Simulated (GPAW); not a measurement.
# Quasiparticle gap of Na3P (P6_3/mmc) in GPAW

How does a plane-wave GW calculation on Na3P (P6_3/mmc) run from the first input to the gap?

Program: GPAW 26.7.0. Level of theory: LDA and many-body steps on it, plane waves. Results are calculated unless marked as measured.

## Step 1: Starting point

It takes space group P6_3/mmc (No. 194, hexagonal). Conventional cell: a = 4.980 Å, b = 4.980 Å, c = 8.797 Å, α = 90.00°, β = 90.00°, γ = 120.00°. Nearest to Na lie 3 P at 2.88 Å and 6 Na at 3.23 Å. Nearest to Na lie 4 P at 2.93 to 3.23 Å and 7 Na at 2.94 to 3.23 Å. Nearest to P lie 11 Na at 2.88 to 3.23 Å. Farther neighbours are not listed.

The cell and positions come from the Crystallography Open Database and are kept as given unless a step says otherwise.

## Step 2: Ground state

This step: GPAW 26.7.0; DFT, LDA, plane waves, PAW.

The ground-state density comes first.

run.py reads:

```python
import json
import numpy as np
from gpaw.mpi import world
from ase import Atoms
from gpaw import GPAW, PW, FermiDirac

atoms = Atoms(['Na', 'Na', 'Na', 'Na', 'Na', 'Na', 'P', 'P'],
    cell=[[4.9800000000, 0.0000000000, 0.0000000000],
      [-2.4900000000, 4.3128065108, 0.0000000000],
      [0.0000000000, 0.0000000000, 8.7970000000]],
    scaled_positions=[[0.0000000000, 0.0000000000, 0.2500000000],
      [0.0000000000, 0.0000000000, 0.7500000000],
      [0.3333333333, 0.6666666667, 0.5830000000],
      [0.6666666667, 0.3333333333, 0.0830000000],
      [0.3333333333, 0.6666666667, 0.9170000000],
      [0.6666666667, 0.3333333333, 0.4170000000],
      [0.3333333333, 0.6666666667, 0.2500000000],
      [0.6666666667, 0.3333333333, 0.7500000000]],
    pbc=(True, True, True))
calc = GPAW(mode=PW(450),
    xc='LDA',
    kpts={'size': (6, 6, 4), 'gamma': True},
    occupations=FermiDirac(0.001),
    nbands=-10,
    convergence={'density': 1e-6, 'bands': -3},
    maxiter=100,
    txt='gs.txt')
atoms.calc = calc
res = {'energy': atoms.get_potential_energy()}
kpts = calc.get_ibz_k_points()
res['kpts'] = kpts
res['eigenvalues'] = [calc.get_eigenvalues(kpt=k) for k in range(len(kpts))]
res['n_electrons'] = calc.get_number_of_electrons()
calc.write('gs.gpw')

if world.rank == 0:
    with open('result.json', 'w') as f:
        json.dump(res, f, default=lambda x: x.tolist())
```

Started as:

```
> mpirun -n 4 gpaw python run.py
```

Numbers of over 12 decimals in the logs are rounded to 6 here.

Log:

```text
__  _  _
 | _ |_)|_||  |
 |__||  | ||/\| - 26.7.0

Input parameters:
  mode=PW(ecut=450.000000),
  convergence={'density': 1e-06, 'bands': -3},
  kpts=MonkhorstPack(size=(6, 6, 4), gamma=True),
  maxiter=100,
  nbands=-10,
  occupations=Occupations(name='fermi-dirac', width=0.001, fixmagmom=False),
  xc=XC(name='LDA')
  [... matrices ...]
Diagonalizing LCAO Hamiltonian
Converting LCAO to pw mode

         Na

              P
       NaNa

              Na
         P

       Na
              Na

Atoms  # Å, Bohr magnetons
|   | symbol |         x |        y |        z |    initial magnetic moments |
| 0 |     Na |  0.000000 | 0.000000 | 2.199250 | ( 0.0000,  0.0000,  0.0000) |
| 1 |     Na |  0.000000 | 0.000000 | 6.597750 | ( 0.0000,  0.0000,  0.0000) |
| 2 |     Na | -0.000000 | 2.875204 | 5.128651 | ( 0.0000,  0.0000,  0.0000) |
| 3 |     Na |  2.490000 | 1.437602 | 0.730151 | ( 0.0000,  0.0000,  0.0000) |
| 4 |     Na | -0.000000 | 2.875204 | 8.066849 | ( 0.0000,  0.0000,  0.0000) |
| 5 |     Na |  2.490000 | 1.437602 | 3.668349 | ( 0.0000,  0.0000,  0.0000) |
| 6 |      P | -0.000000 | 2.875204 | 2.199250 | ( 0.0000,  0.0000,  0.0000) |
| 7 |      P |  2.490000 | 1.437602 | 6.597750 | ( 0.0000,  0.0000,  0.0000) |

Unit cell  # Å
| periodic |         x |        y |        z |  lengths |     angles |
|      yes |  4.980000 | 0.000000 | 0.000000 | 4.980000 |  90.000000 |
|      yes | -2.490000 | 4.312807 | 0.000000 | 4.980000 |  90.000000 |
|      yes |  0.000000 | 0.000000 | 8.797000 | 8.797000 | 120.000000 |

Number of symmetries: 12
Symmetry operations  # r_c * U_cc + t_c -> r_c
|    | kind |            matrix            |
|  0 |  σ   |  1, 1, 0,  0,-1, 0,  0, 0, 1 |
|  1 |  S6  |  1, 1, 0, -1, 0, 0,  0, 0,-1 |
|  2 |  E   |  1, 0, 0,  0, 1, 0,  0, 0, 1 |
|  3 |  C2  |  1, 0, 0, -1,-1, 0,  0, 0,-1 |
|  4 |  C2  |  0, 1, 0,  1, 0, 0,  0, 0,-1 |
|  5 |  C3  |  0, 1, 0, -1,-1, 0,  0, 0, 1 |
|  6 |  S6  |  0,-1, 0,  1, 1, 0,  0, 0,-1 |
|  7 |  σ   |  0,-1, 0, -1, 0, 0,  0, 0, 1 |
|  8 |  σ   | -1, 0, 0,  1, 1, 0,  0, 0, 1 |
|  9 |  i   | -1, 0, 0,  0,-1, 0,  0, 0,-1 |
| 10 |  C3  | -1,-1, 0,  1, 0, 0,  0, 0, 1 |
| 11 |  C2  | -1,-1, 0,  0, 1, 0,  0, 0,-1 |

BZ-sampling:
  Number of BZ points: 144
  Number of IBZ points: 24

  Monkhorst-Pack size: [6, 6, 4]
  Monkhorst-Pack shift: [0.083333, 0.083333, 0.125]

K-points  # in reciprocal-cell coordinates
|     |                                coordinates |     weight |
|   0 | (  0.00000000,   0.00000000,   0.00000000) | 0.00694444 |
|   1 | (  0.00000000,   0.00000000,   0.25000000) | 0.01388889 |
|   2 | (  0.00000000,   0.00000000,   0.50000000) | 0.00694444 |
|   3 | (  0.16666667,   0.00000000,  -0.25000000) | 0.04166667 |
|   4 | (  0.16666667,   0.00000000,   0.00000000) | 0.04166667 |
|   5 | (  0.16666667,   0.00000000,   0.25000000) | 0.04166667 |
|   6 | (  0.16666667,   0.00000000,   0.50000000) | 0.04166667 |
|   7 | (  0.33333333,  -0.16666667,   0.00000000) | 0.04166667 |
|   8 | (  0.33333333,  -0.16666667,   0.25000000) | 0.08333333 |
|   9 | (  0.33333333,  -0.16666667,   0.50000000) | 0.04166667 |
| ... |                                            |            |
|  23 | (  0.50000000,   0.50000000,   0.50000000) | 0.02083333 |

Plane wave coefficients: 4129
Cutoff: 450.000000 eV

Spin-components: 1 (collinear spins)
Bands:           36
Projectors:      40
Spin-degeneracy: 2
Datatype:        complex128

  Storage: CPU
  Wave functions: 57_079_296 bytes (14_269_824 per core)
  Projectors: 42_809_472 bytes (10_702_368 per core)
  [... matrices ...]
Parallelization:
  kpt:    4
  domain: 1
  band:   1

Density:
  Valence electrons: 52.0
  Components: 1
  Grid points: [25 25 45]
  Charge: 0.0  # |e|

Potential:
  Grid points: [25 25 45]

species:
  Na:
    name:    Sodium
    Z:       11.0
    valence: 7
    core:    4
    charge:  0.0  # [|e|]
    compensation charges:
      type: gauss
      rc: 0.37  # [Å]
      lmax: 2
    cutoffs:
      filter: 2.17  # [Å]
      core: 2.59  # [Å]
    projectors
    | kind |    occ | energy [eV] | rcut [Å] |
    |   3s |  1.000 |      -2.819 |    1.201 |
    |   2p |  6.000 |     -28.826 |    1.217 |
    |   3p |  0.000 |      -0.774 |    1.217 |
    |    s |        |      24.392 |    1.201 |
    |    d |        |       0.000 |    1.238 |

    Using partial waves for Na as LCAO basis

  P:
    name:    Phosphorus
    Z:       15.0
    valence: 5
    core:    10
    charge:  0.0  # [|e|]
    compensation charges:
      type: gauss
      rc: 0.30  # [Å]
      lmax: 2
    cutoffs:
      filter: 1.69  # [Å]
      core: 1.81  # [Å]
    projectors
    | kind |    occ | energy [eV] | rcut [Å] |
    |   3s |  2.000 |     -14.015 |    0.953 |
    |   3p |  3.000 |      -5.596 |    0.953 |
    |    s |        |      13.197 |    0.953 |
    |    p |        |      21.615 |    0.953 |
    |    d |        |       0.000 |    0.953 |

    Using partial waves for P as LCAO basis

Reference energy: -44937.462880  # eV

eigensolver:
  PPCG
  Converge bands: -3
  niter=2

density mixing:
  MSR1-Mixer
  Pratt-step length: 0.05
  Maximum mixing coefficient: 0.75
  Old densities: 10
  SVD Regularization: 0.005
  Good broyden scale: 1.0
  Trust region scale: 1.0
  Backstep threshold: 4.0
  History deletion threshold: 6.0
  Fourier metric: weight=20.0, sigma=0.015

occupation numbers:
  Fermi-Dirac:
    width: 0.0010  # eV

poisson solver:
  ecut: 3600.000000  # eV

xc functional:
  name: None

Initialization done in: 1.619 s

convergence criteria:
- Maximum integral of absolute [dens]ity change: 1e-06 electrons / valence electron
- Maximum [total energy] change in last 3 cyles: 0.0005 eV / valence electron
- Maximum integral of absolute [eigenst]ate change: 4e-08 eV^2 / valence electron
maximum number of iterations: 100

SCF iterations
|iter     |     time |      energy | eigst |  dens |
|iter:   1|  |  -25.098871 | +0.12 |       |
|iter:   2|  |  -24.783390 | -1.30 | -1.12 |
|iter:   3|  |  -23.778354 | -1.49 | -1.17 |
|iter:   4|  |  -23.757709 | -2.94 | -1.74 |
|iter:   5|  |  -23.752543c| -3.55 | -2.13 |
|iter:   6|  |  -23.752516c| -4.54 | -3.18 |
|iter:   7|  |  -23.752520c| -5.27 | -3.60 |
|iter:   8|  |  -23.752517c| -5.81 | -4.04 |
|iter:   9|  |  -23.752517c| -6.63 | -4.54 |
|iter:  10|  |  -23.752517c| -7.21 | -5.46 |
|iter:  11|  |  -23.752517c| -7.67c| -5.89 |
|iter:  12|  |  -23.752517c| -8.12c| -6.60c|

Converged in 12 steps
SCF loop duration: 16.601 s (1.383 s/step)
Energy contributions relative to reference atoms: (reference = -44937.462880)
  [... matrices ...]
Energy contributions:
  Kinetic:          20.397696
  Coulomb:         -17.492006
  Zero:             -0.263672
  External:          0.000000
  Xc:              -26.394535
  Entropy:          -0.000000
  Spinorbit:         0.000000
  ----------------------------
  Free energy:     -23.752517
  Extrapolated:    -23.752517

dipole moment: (-4.698899, -8.138732, -0.000048)  # |e|*Ang

Fermi level: 1.053
Eigenvalues  # (at kpt = [0.000, 0.000, 0.000])
| band index |      eig [eV] | occ [0-2] |
|          0 |       -22.791 |     2.000 |
|        ... |               |           |
|         18 |        -7.313 |     2.000 |
|         19 |        -7.055 |     2.000 |
|         20 |        -1.211 |     2.000 |
|         21 |         0.840 |     2.000 |
|         22 |         0.873 |     2.000 |
|         23 |         0.873 |     2.000 |
|         24 |         1.002 |     2.000 |
|         25 |         1.002 |     2.000 |
|         26 |         1.336 |     0.000 |
[...]
|         30 |         5.512 |     0.000 |
|         31 |         5.548 |     0.000 |
|         32 |         6.199 |     0.000 |
|         33 |         6.199 |     0.000 |
|        ... |               |           |
|         35 |         6.889 |     0.000 |

Gap: 0.334 eV
Transition (v -> c):
  (s=0, k=0, n=25, [0.00, 0.00, 0.00]) -> (s=0, k=0, n=26, [0.00, 0.00, 0.00])
No difference between direct/indirect transitions
# Writing to gs.gpw (mode='')
  [... matrices ...]
```

Elapsed: 20 s, on 4 MPI ranks of Arm Neoverse V1, shared host; peak memory 0.86 GiB.

This step gave:

| Property | Result |
| --- | --- |
| total energy | -23.75 eV |
| gap | 0.3344 eV |
| k of the valence top | 0, 0, 0 |
| k of the conduction bottom | 0, 0, 0 |
| least direct gap | 0.3344 eV |

The gap is direct, at Γ.

## Step 3: Bands along the symmetry lines

Levels along a band path, at the cheap level, show where the edges lie and whether the meshes to come will hold them.

run.py reads:

```python
import json
import numpy as np
from gpaw.mpi import world
from gpaw import GPAW

path = [[0.000000, 0.000000, 0.000000],
    [0.062500, 0.000000, 0.000000],
    [0.125000, 0.000000, 0.000000],
    [0.187500, 0.000000, 0.000000],
    [0.250000, 0.000000, 0.000000],
    [0.312500, 0.000000, 0.000000],
    [0.375000, 0.000000, 0.000000],
    [0.437500, 0.000000, 0.000000],
    [0.500000, 0.000000, 0.000000],
    [0.479167, 0.041667, 0.000000],
    [0.458333, 0.083333, 0.000000],
    [0.437500, 0.125000, 0.000000],
    [0.416667, 0.166667, 0.000000],
    [0.395833, 0.208333, 0.000000],
    [0.375000, 0.250000, 0.000000],
    [0.354167, 0.291667, 0.000000],
    [0.333333, 0.333333, 0.000000],
    [0.291667, 0.291667, 0.000000],
    [0.250000, 0.250000, 0.000000],
    [0.208333, 0.208333, 0.000000],
    [0.166667, 0.166667, 0.000000],
    [0.125000, 0.125000, 0.000000],
    [0.083333, 0.083333, 0.000000],
    [0.041667, 0.041667, 0.000000],
    [0.000000, 0.000000, 0.000000],
    [0.000000, 0.000000, 0.062500],
    [0.000000, 0.000000, 0.125000],
    [0.000000, 0.000000, 0.187500],
    [0.000000, 0.000000, 0.250000],
    [0.000000, 0.000000, 0.312500],
    [0.000000, 0.000000, 0.375000],
    [0.000000, 0.000000, 0.437500],
    [0.000000, 0.000000, 0.500000],
    [0.062500, 0.000000, 0.500000],
    [0.125000, 0.000000, 0.500000],
    [0.187500, 0.000000, 0.500000],
    [0.250000, 0.000000, 0.500000],
    [0.312500, 0.000000, 0.500000],
    [0.375000, 0.000000, 0.500000],
    [0.437500, 0.000000, 0.500000],
    [0.500000, 0.000000, 0.500000],
    [0.479167, 0.041667, 0.500000],
    [0.458333, 0.083333, 0.500000],
    [0.437500, 0.125000, 0.500000],
    [0.416667, 0.166667, 0.500000],
    [0.395833, 0.208333, 0.500000],
    [0.375000, 0.250000, 0.500000],
    [0.354167, 0.291667, 0.500000],
    [0.333333, 0.333333, 0.500000],
    [0.291667, 0.291667, 0.500000],
    [0.250000, 0.250000, 0.500000],
    [0.208333, 0.208333, 0.500000],
    [0.166667, 0.166667, 0.500000],
    [0.125000, 0.125000, 0.500000],
    [0.083333, 0.083333, 0.500000],
    [0.041667, 0.041667, 0.500000],
    [0.000000, 0.000000, 0.500000],
    [0.500000, 0.000000, 0.500000],
    [0.500000, 0.000000, 0.437500],
    [0.500000, 0.000000, 0.375000],
    [0.500000, 0.000000, 0.312500],
    [0.500000, 0.000000, 0.250000],
    [0.500000, 0.000000, 0.187500],
    [0.500000, 0.000000, 0.125000],
    [0.500000, 0.000000, 0.062500],
    [0.500000, -0.000000, 0.000000],
    [0.333333, 0.333333, 0.500000],
    [0.333333, 0.333333, 0.437500],
    [0.333333, 0.333333, 0.375000],
    [0.333333, 0.333333, 0.312500],
    [0.333333, 0.333333, 0.250000],
    [0.333333, 0.333333, 0.187500],
    [0.333333, 0.333333, 0.125000],
    [0.333333, 0.333333, 0.062500],
    [0.333333, 0.333333, 0.000000]]
calc = GPAW('gs.gpw').fixed_density(kpts=path,
    symmetry='off',
    nbands=36,
    convergence={'bands': 32},
    txt='bands.txt')
res = {}
kpts = calc.get_ibz_k_points()
res['kpts'] = kpts
res['eigenvalues'] = [calc.get_eigenvalues(kpt=k) for k in range(len(kpts))]
res['n_electrons'] = calc.get_number_of_electrons()

if world.rank == 0:
    with open('result.json', 'w') as f:
        json.dump(res, f, default=lambda x: x.tolist())
```

Started as:

```
> mpirun -n 4 gpaw python run.py
```

Log:

```text
Diagonalizing LCAO Hamiltonian
Converting LCAO to pw mode
convergence criteria:
- Maximum integral of absolute [eigenst]ate change: 4e-08 eV^2 / valence electron
maximum number of iterations: 100

SCF iterations
|iter     |     time |      energy | eigst |  dens |
|iter:   1|  |             | -0.00 |       |
|iter:   2|  |             | -1.58 |       |
|iter:   3|  |             | -3.07 |       |
|iter:   4|  |             | -4.38 |       |
|iter:   5|  |             | -5.64 |       |
|iter:   6|  |             | -6.70 |       |
|iter:   7|  |             | -7.55c|       |
SCF steps: 7
  __  _  _
 | _ |_)|_||  |
 |__||  | ||/\| - 26.7.0

Input parameters:
  mode=PW(ecut=450.000000),
  convergence={'bands': 32},
  gpts=array([25, 25, 45]),
  kpts=KPoints(kpts=array([[ 0.      ,  0.      ,  0.      ],
         [ 0.0625  ,  0.      ,  0.      ],
         [ 0.125   ,  0.      ,  0.      ],
         [ 0.1875  ,  0.      ,  0.      ],
[...]
[ 0.479167,  0.041667,  0.      ],
         [ 0.458333,  0.083333,  0.      ],
[...]
[ 0.416667,  0.166667,  0.      ],
[...]
[ 0.5     ,  0.      ,  0.0625  ],
         [ 0.5     , -0.      ,  0.      ],
[...]
[ 0.333333,  0.333333,  0.125   ],
         [ 0.333333,  0.333333,  0.0625  ],
         [ 0.333333,  0.333333,  0.      ]])),
  maxiter=100,
  nbands=36,
  occupations=Occupations(name='fermi-dirac', width=0.001, fixmagmom=False),
  parallel={},
  symmetry=Symmetry(point_group=False, time_reversal=False),
  xc=XC(name='LDA')
  [... matrices ...]
timing:  # [seconds]
  Total: 0.027  # ━━━━━━━━━━━━━━━━━━━━━━━━━━━━━━━━━━━━━━━━━━━━━━━━━━━━━━━━━━━
```

Wall time 34 s (4 MPI ranks); peak memory 1.1 GiB; 2.2 min of CPU time.

Numbers from this step:

```
gap                        : 0.3344 eV
k of the valence top       : 0, 0, 0
k of the conduction bottom : 0, 0, 0
least direct gap           : 0.3344 eV
```

The gap is 0.334 eV, as in the run before at this level.

The electronic bands at the labelled points (eV, zero at the top of the highest filled band):

```tsv
point	band 23	band 24	band 25	band 26	band 27	band 28	band 29	band 30
Γ	-0.13	-0.13	0.00	0.00	0.33	2.29	4.11	4.51
halfway	-1.11	-0.39	-0.22	-0.11	1.75	2.95	3.00	4.12
M	-1.13	-0.60	-0.58	-0.24	2.06	2.29	2.61	4.31
halfway	-1.04	-1.00	-0.63	-0.62	1.92	2.92	3.21	4.10
K	-1.47	-1.03	-0.78	-0.78	1.75	3.52	4.11	4.11
halfway	-1.25	-0.54	-0.32	-0.25	2.07	2.74	3.60	3.71
Γ	-0.13	-0.13	0.00	0.00	0.33	2.29	4.11	4.51
halfway	-0.11	-0.11	-0.02	-0.02	1.04	2.21	4.00	4.33
A	-0.07	-0.07	-0.07	-0.07	1.81	1.81	4.01	4.01
halfway	-0.69	-0.69	-0.26	-0.26	2.24	2.24	3.69	3.69
L	-0.58	-0.58	-0.42	-0.42	1.76	1.76	3.62	3.62
halfway	-0.95	-0.95	-0.42	-0.42	2.14	2.14	3.67	3.67
H	-1.43	-1.43	-0.38	-0.38	2.67	2.67	2.90	2.90
halfway	-0.69	-0.69	-0.44	-0.44	2.38	2.38	3.70	3.70
A	-0.07	-0.07	-0.07	-0.07	1.81	1.81	4.01	4.01
jump to L	-0.58	-0.58	-0.42	-0.42	1.76	1.76	3.62	3.62
halfway	-0.94	-0.54	-0.48	-0.30	1.68	2.18	3.26	3.66
M	-1.13	-0.60	-0.58	-0.24	2.06	2.29	2.61	4.31
jump to H	-1.43	-1.43	-0.38	-0.38	2.67	2.67	2.90	2.90
halfway	-1.59	-1.17	-0.57	-0.57	2.03	3.29	3.29	3.29
K	-1.47	-1.03	-0.78	-0.78	1.75	3.52	4.11	4.11
```

(Part 1 of 2 ends here.)

[Paths, hosts, dates, memory and timing lines, banners, echoed tables and standing remarks are left out of the program output.]

[Logs are printed without paths, hosts, clocks, repeated set-up lines and the standing remarks that a program may print on its own settings, such as how far it seeks lower states.]

[Runs of the session that timed out or met a known fault of the program may be left out.]

[Hosts, paths, dates, database ids (printed as entryN), source tags and the programs' standing remarks are cut or masked in the printed files.]
